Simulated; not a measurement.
# GaBO3 (R-3c): As_O, q = 0, part 2 of 2

Wanted: the geometry of As_O at charge 0 in GaBO3 (R-3c), and the states that it brings. We take a cell of 80 host atoms with 1 O taken out and 1 As put in.

Plane-wave PAW DFT, PBEsol; relaxation and single points of a defect supercell.

So far: Set-up; Geometry, PBEsol.

### 3. Single point

Level of this step: plane-wave PAW DFT, PBEsol; single point of a neutral defect supercell on the structure relaxed with PBEsol.

This run also reports how far each state near the gap is spread, and the spin density at the nuclei.

The input, q0_M1.point/input.yaml:

```yaml
crystal:
  checkpoint: "../q0_M1.relax.run"
  host: checkpoint
basis:
  ecutwfc: 420
  xc_grid: 2
hamiltonian:
  xc: pbesol
kpoints:
  mp_grid: { grid: [1, 1, 1], shift: [0.25, 0.25, 0.25] }
magnetization:
  spin_polarized: true
  initial_magnetization: 1
  spin_locking: { lock_magnetization: hard }
scf:
  occupations: { method: fixed }
  max_iter: 100
output:
  forces: true
  eigenvalues: true
  charged_corrections:
    epsilon: [3.9, 3.9, 3.48]
    static_epsilon: [10.39, 10.39, 11.08]
    defect_position: [0.625, 0.474446, 0.275554]
  eigenstates: { localisation: true }
  populations: true
  efg: {}
  band_densities: [{ bands: [v1, v1] }, { bands: [c1, c1] }]
  write_density: true
  write_potential: true
  volumetric_format: npy
checkpoint:
  read: "../q0_M1.relax.run"
  write: "../q0_M1.point.run"
  compress: false
  write_wavefunctions: false
  write_every: 100000
```

Launch:

```
dft run input.yaml --threads 4 --pin off --max-ram 6594MiB --backend cpu --events-out ev --progress --plain --runs-dir out
```

Numbers of over 12 decimals in the logs are rounded to 6 here.

Log:

```text
[...]
crystal.checkpoint: the structure is that of <dir>, a `relax` run, at its step 8: its result, under pbesol at a charge of 0 e; 80 atoms read, 0 with a starting moment; crystal.structure_sha256 for this input is
[...]
Crystal: 80 atoms, lattice volume = 688.139 Å³
Basis set: ecut = 420 eV, 13447 PW (Γ), exchange–correlation on 150×150×150 points (8 copies of the dense FFT grid, shifted against one another)
Bands: 357, of which v1, the nominal top of the filled ones, is band 277 counted from 1 (276 counted from 0)
Symmetry: 1 space group operations
[...]
k-points: 1
[...]
Starting moments: Σ|m| = 1 μB on 80 of 80 sites; this step starts from the density that it was given
[...]
SCF iter   1: F=—  HF=-93552.546268 eV  |F-HF|=—  |Δ(HF+E_count)|=         —  Δρ=4.20e-7 (↑4.18e-7 ↓4.20e-7)  dr2=3.59e-9  dr2_m=5.88e-12  M=1.000 μB ∫|m|=1.096 μB  β_m=0.30  ethr=2.06e-12  ⟨swp⟩=4.0  Hψ=1728  notcnv=0
[...]
SCF iter   2: F=-93552.546268 eV  HF=-93552.546268 eV  |F-HF|=4.66e-10  |Δ(HF+E_count)|=  4.37e-10  Δρ=2.88e-7 (↑2.86e-7 ↓2.88e-7)  dr2=1.90e-9  dr2_m=3.49e-12  M=1.000 μB ∫|m|=1.096 μB  ethr=1.00e-12  ⟨swp⟩=5.5  Hψ=2935  notcnv=0
SCF 1 converged in 2 iterations: F = -93552.546268 eV  dr2 = 1.90e-9
[...]
SCF converged after 2 iterations
Magnetization: 1.0000 μB (277.0000 up, 276.0000 down)
Absolute magnetization: 1.0912 μB (∫|ρ↑−ρ↓|, with the PAW one-centre terms)
[...]
Per-site moments (μB) at R_I (Å): [(1.5289552889266436e-5, 0.811962), (0.000125318, 0.801367), (0.00124716, 0.565126), [... 77 left out ...]
Free energy (F): -93552.546268 eV
[...]
Internal energy: -93552.546268 eV  (E = F + TS)
E sigma→0 (E₀):  -93552.546268 eV
Fermi energy:    10.509606 (↑ 10.509606, ↓ 9.337021) eV
[...]
--- Forces (eV/Å), atoms counted from 1 ---
  atom   1  Ga     0.00167267     0.00106819    -0.00137297
  atom   2  Ga     0.00049328    -0.00088486    -0.00157206
  [... 22 atoms left out ...]
  atom  25  O     -0.00023926    -0.00213203     0.00669070
  [... 1 atom left out ...]
  atom  27  O     -0.00333324     0.00159152    -0.00344135
  atom  28  O      0.00139257    -0.00143192    -0.00156110
  [... 12 atoms left out ...]
  atom  41  Ga     0.00159945     0.00064664     0.00744739
  [... 3 atoms left out ...]
  atom  45  O     -0.00225349     0.00161291     0.00021342
  atom  46  As     0.00294740    -0.01195797    -0.00455977
  [... 16 atoms left out ...]
  atom  63  B      0.00090621    -0.00120852    -0.00038106
  [... 4 atoms left out ...]
  atom  68  O      0.00082108    -0.00068141    -0.00205165
  [... 3 atoms left out ...]
  atom  72  Ga     0.00503994     0.00449874    -0.00018163
  [... 4 atoms left out ...]
  atom  77  O      0.00545669     0.00040022     0.00076263
  [... 3 atoms left out ...]
  max |Σ_I F_I| component: 4.16e-5 eV/Å
--- PAW observables at the nuclei: V_zz in 10²¹ V/m², potentials from the cell's mean, atoms counted from 1 ---
  [... 48 lines on atoms farther from the defect left out ...]
  atom  25  O  V_zz =    -8.948397   η = 0.2073   by run symmetry: allowed
            electrostatic potential = -624.109255 V   contact ρ = 2141.748027 e/Å³   contact ρ_s (e/Å³): all electrons +0.046044, valence +0.069115
  [... 2 lines on atoms farther from the defect left out ...]
  atom  27  O  V_zz =    -8.889631   η = 0.4241   by run symmetry: allowed
[...]
atom  28  O  V_zz =    -8.281774   η = 0.1790   by run symmetry: allowed
[...]
atom  41  Ga V_zz =   -14.059635   η = 0.0957   by run symmetry: allowed
[...]
atom  45  O  V_zz =    -8.874346   η = 0.4341   by run symmetry: allowed
[...]
atom  46  As V_zz =   +28.229496   η = 0.1562   by run symmetry: allowed
[...]
atom  63  B  V_zz =    +3.026592   η = 0.0499   by run symmetry: allowed
[...]
atom  68  O  V_zz =    -8.271940   η = 0.1799   by run symmetry: allowed
[...]
atom  72  Ga V_zz =   -14.063676   η = 0.0997   by run symmetry: allowed
[...]
atom  77  O  V_zz =    -8.917415   η = 0.2067   by run symmetry: allowed
[...]
--- Band table (eV) ---
[...]
--- Löwdin populations: 80 sites ---
  site symbol       q [e]    m [muB]
     0     Ga     11.9622     0.0003
     1     Ga     11.9600     0.0003
  [... 22 atoms left out ...]
    24      O      6.4662     0.0133
  [... 1 atom left out ...]
    26      O      6.5009     0.0286
    27      O      6.4862     0.0579
  [... 12 atoms left out ...]
    40     Ga     12.1474    -0.0065
  [... 3 atoms left out ...]
    44      O      6.5012     0.0289
    45     As     14.6957     0.7172
  [... 16 atoms left out ...]
    62      B      2.6952     0.0214
  [... 4 atoms left out ...]
    67      O      6.4861     0.0598
  [... 3 atoms left out ...]
    71     Ga     12.1474    -0.0062
  [... 4 atoms left out ...]
    76      O      6.4661     0.0132
  [... 3 atoms left out ...]
  spilling = 0.004470 (of n_electrons = 553.000000)
--- Band densities, each state counted as filled ---
  window                                       electrons  max residual (eV)  cut levels
  bands: [v1, v1]                    1.000000 + 1.000000             9.2e-6           0
  bands: [c1, c1]                    1.000000 + 1.000000             6.7e-5           0
```

It took 37 s on 4 threads of Arm Neoverse V2, shared host; peak memory 2.7 GiB.

From eigenstates.tsv, first k-point; energies on the run's zero. The participation number counts the atoms that a state is spread over, of 80; bands count from 0.

```csv
spin,band,energy (eV),occupation,participation,largest share on,share
down,270,7.813,1.00,30.7,O40,0.06
down,271,7.833,1.00,26.3,O59,0.07
down,272,7.914,1.00,14.0,O27,0.16
down,273,7.978,1.00,10.5,O76,0.25
down,274,9.175,1.00,8.7,As46,0.29
down,275,9.337,1.00,8.7,As46,0.23
down,276,11.351,0.00,4.0,As46,0.48
down,277,12.309,0.00,63.9,Ga22,0.04
down,278,12.672,0.00,60.9,B63,0.04
down,279,13.606,0.00,35.9,B63,0.11
down,280,13.667,0.00,54.2,Ga72,0.04
up,271,7.825,1.00,26.7,O59,0.08
up,272,7.891,1.00,15.2,O27,0.15
up,273,7.958,1.00,10.5,O76,0.25
up,274,9.047,1.00,8.8,As46,0.29
up,275,9.212,1.00,8.9,As46,0.23
up,276,10.510,1.00,3.7,As46,0.50
up,277,12.290,0.00,63.9,Ga22,0.04
up,278,12.646,0.00,60.1,B63,0.04
up,279,13.536,0.00,27.0,B63,0.15
up,280,13.608,0.00,51.1,Ga72,0.05
up,281,13.714,0.00,33.6,Ga22,0.09
```

Under PBEsol at one point at (¼, ¼, ¼), the highest filled state is spin up, spread over 4 of 80 atoms, and the lowest empty one, 0.84 eV above it, is spin down, spread over 4 of 80 atoms.

Löwdin populations of the atoms near the centre, and their excess over far atoms of the same element, which can also hold differences between inequivalent host sites (the log counts sites from 0):

```csv
atom,distance from the centre (Å),electrons,excess
As46,0.15,14.696,-
B63,1.73,2.695,0.281
Ga41,2.27,12.147,0.184
Ga72,2.29,12.147,0.184
O77,2.59,6.466,-0.024
O25,2.60,6.466,-0.024
O68,2.75,6.486,-0.004
O28,2.75,6.486,-0.004
```

The largest moments in the atoms' spheres: As46 0.16, O68 0.04, O28 0.04, O45 0.02, O27 0.02, O15 0.01 μB.

Isotropic hyperfine couplings from the contact spin densities (Fermi contact term with core polarisation, no dipolar part), the largest:

```csv
atom,isotope,distance from the centre (Å),contact spin density (e/Å³),A (MHz)
Ga41,69Ga,2.27,-0.716,-114.2
Ga72,69Ga,2.29,-0.691,-110.1
As46,75As,0.15,0.822,93.6
O68,17O,2.75,0.407,-36.5
O28,17O,2.75,0.398,-35.7
O45,17O,2.81,0.384,-34.5
O27,17O,2.82,0.382,-34.3
Ga51,69Ga,4.84,0.131,20.9
Ga52,69Ga,4.84,0.131,20.9
Ga11,69Ga,4.32,0.115,18.4
```

Spin density in the ac plane at fractional y = 0.474, through the centre, with atoms of O and Ga and As within 0.45 Å of it.

Ten even steps from '0' (-0.03 e/Å³) to '9' (0.20 e/Å³), each cell a mean:
```
111111111111111111111111111111
111111111111111111111111111111
111111111111111111111111111111
111111111111111111111111111111
111111111111111111111111111111
111111111111111111111111111111
111111111111111111111111111111
111111111111111111111111111111
111111111111111111111111111111
111111111111111111111111111111
111111111111111111111111111111
111111111111111111111111111111
111111111111111111111111111111
111111111111223211111111111111
111111111111235641122111111111
111111111111125983134211111111
111111111111113793026631121111
111111111112321366105962123111
111111111111231124323774212211
111111111111111112211354211111
111111111111111111111122211111
111111111111111111111111111111
111111111111111111111111111111
111111111111111111111111111111
```
Columns run along a (10.8 Å), rows up along c (10.8 Å). Atoms in or near the plane, at fractional coordinates: O at (0.12, 0.28), O at (0.13, 0.77), Ga at (0.00, 0.00), O at (0.38, 0.23), Ga at (0.00, 0.50), O at (0.37, 0.74), As at (0.62, 0.29), O at (0.62, 0.78), Ga at (0.50, 0.00), O at (0.87, 0.23), Ga at (0.49, 0.53), O at (0.88, 0.72).

Valence density in the ac plane at fractional y = 0.474, through the centre, with atoms of O and Ga and As within 0.45 Å of it. It is the smooth field of the valence electrons, not physical close to the nuclei.

Ten steps, logarithmic in the rise over the least value, from '0' (0 e/Å³) to '9' (28 e/Å³), each cell a mean:
```
775212210000013775212210000013
233111111000000233111111000000
122100011110000122110011100000
134421001232100134421001221000
035653101345310135653101244310
014665200245531014665300245531
001355310023442001355310024542
100012210001232100012210002333
100000000000122100000000000122
210000000000246410000000000123
731111000000148852121100000147
983122100000025873122210000137
775212210000001343112221000013
233211111000001222111111000000
122110011110001233210011110000
134421001222001246631001222100
135653001344310147984101344310
014665200245531014896310245531
001355310024542101355310024542
100012210002332100122210001332
100000000000122100001110000111
100000000000123200000000000123
631111000000147631110000000147
973222200000137983122100000137
```
Columns run along a (10.8 Å), rows up along c (10.8 Å). Atoms in or near the plane, at fractional coordinates: O at (0.12, 0.28), O at (0.13, 0.77), Ga at (0.00, 0.00), O at (0.38, 0.23), Ga at (0.00, 0.50), O at (0.37, 0.74), As at (0.62, 0.29), O at (0.62, 0.78), Ga at (0.50, 0.00), O at (0.87, 0.23), Ga at (0.49, 0.53), O at (0.88, 0.72).

Electrostatic potential energy in the ac plane at fractional y = 0.474, through the centre, with atoms of O and Ga and As within 0.45 Å of it. With pseudopotentials it is smooth inside the atoms' cores, unlike the true potential.

Values in eV, 13 rows by 16 columns, each cell a mean:
```
-10 -10   7  10  11  12  13   3 -10 -10   7  11  12  13  13   2
  8  -1   8  11   7   4  11  13   8  -2   8  12   9   7  12  13
 11 -21 -16  10  11  -9 -10  12  11 -22 -17  11  12  -4  -6  12
 14   6 -16   0  13   7 -14   3  13   6 -15   1  14   7 -20  -2
 12  14  12  11  13  11   1  -2   7  13  12  11  13  12   6   3
 -6   8  13  13  14  13   2 -13 -11   4  12  13  13  12   1 -12
-12  -8   9  12  14  14  12  -1 -11  -7   8  10  13  14  10  -7
  0  -4   7  11  10  11  13  10   1  -1   9  11   9  10  13  11
  8 -15   0  13   9   1   8  11  -3   6   2   9   9  -1   7  13
 13 -10 -26   4  13  -5 -22   6   7   3  11  -1  11  -5 -22   6
 13  13   3   6  13  11  -3   0  13  10   1  -1   9  11  -1   3
  5  13  13  12  13  11   2  -5   5  13  13  12  12  11   2  -4
-11   0  11  13  14  13   5 -12 -12   0  12  14  14  13   4 -12
```
Columns run along a (10.8 Å; values clipped at the 3rd and 97th percentile), rows up along c (10.8 Å). Atoms in or near the plane, at fractional coordinates: O at (0.12, 0.28), O at (0.13, 0.77), Ga at (0.00, 0.00), O at (0.38, 0.23), Ga at (0.00, 0.50), O at (0.37, 0.74), As at (0.62, 0.29), O at (0.62, 0.78), Ga at (0.50, 0.00), O at (0.87, 0.23), Ga at (0.49, 0.53), O at (0.88, 0.72).

From the caveats of place-levels on the PBEsol run of this state at one point at (¼, ¼, ¼), each cut to its opening words:

- charge 0 (1 μB): flagged: stability check not made

### 4. What came out

```
charge                                                                 : 0
total moment                                                           : 1.00 μB, locked in the input
energy gained in the first finished relaxation of this state as set up : 14.79 eV, from the randomly displaced start
largest displacement from the ideal sites                              : 0.36 Å
neighbours of As46                                                     : B 1.87, Ga 2.22, Ga 2.22, O 2.72, O 2.73, O 2.74, O 2.74, O 2.77, O 2.78 Å
move of As46 off its site                                              : 0.14 Å
highest filled state at the first k-point                              : spin up, spread over 4 of 80 atoms
lowest empty state at the first k-point                                : 0.84 eV above it, spin down, spread over 4 of 80 atoms
largest contact hyperfine coupling                                     : -114 MHz (69Ga, Ga41)
```

At charge 0 the cell relaxes by 14.79 eV from its start (a figure that depends in part on that start) in its first finished relaxation; after the last one (PBEsol) atoms stand up to 0.36 Å from the ideal sites; at the first k-point the highest filled state is spread over 4 of 80 atoms and the lowest empty one lies 0.84 eV above it. place-levels (PBEsol) holds charge 0 at 1 μB, and puts (0/−1) at 2.97 eV above the valence top, with a gap of 4.16 eV. The energy fell by 14.789 eV from the randomly displaced start; against the sites as typed, B63 ends farthest off, by 0.36 Å, once the mean shift is taken out. Limits: one k-point off the zone centre stands for the whole zone; PBEsol makes the gap too small and tends to spread out bound carriers.

[Logs are printed without paths, hosts, clocks, repeated set-up lines and the standing remarks that a program may print on its own settings, such as how far it seeks lower states.]

[Hosts, paths, dates, database ids (printed as entryN), source tags and the programs' standing remarks are cut or masked in the printed files.]

[A defect's name tells the site on which it was built; relaxed atoms can leave that site.]

[For some hosts the program warned that the k-mesh of the response run may be too coarse for force constants and the static dielectric constant; such warnings are not shown here.]
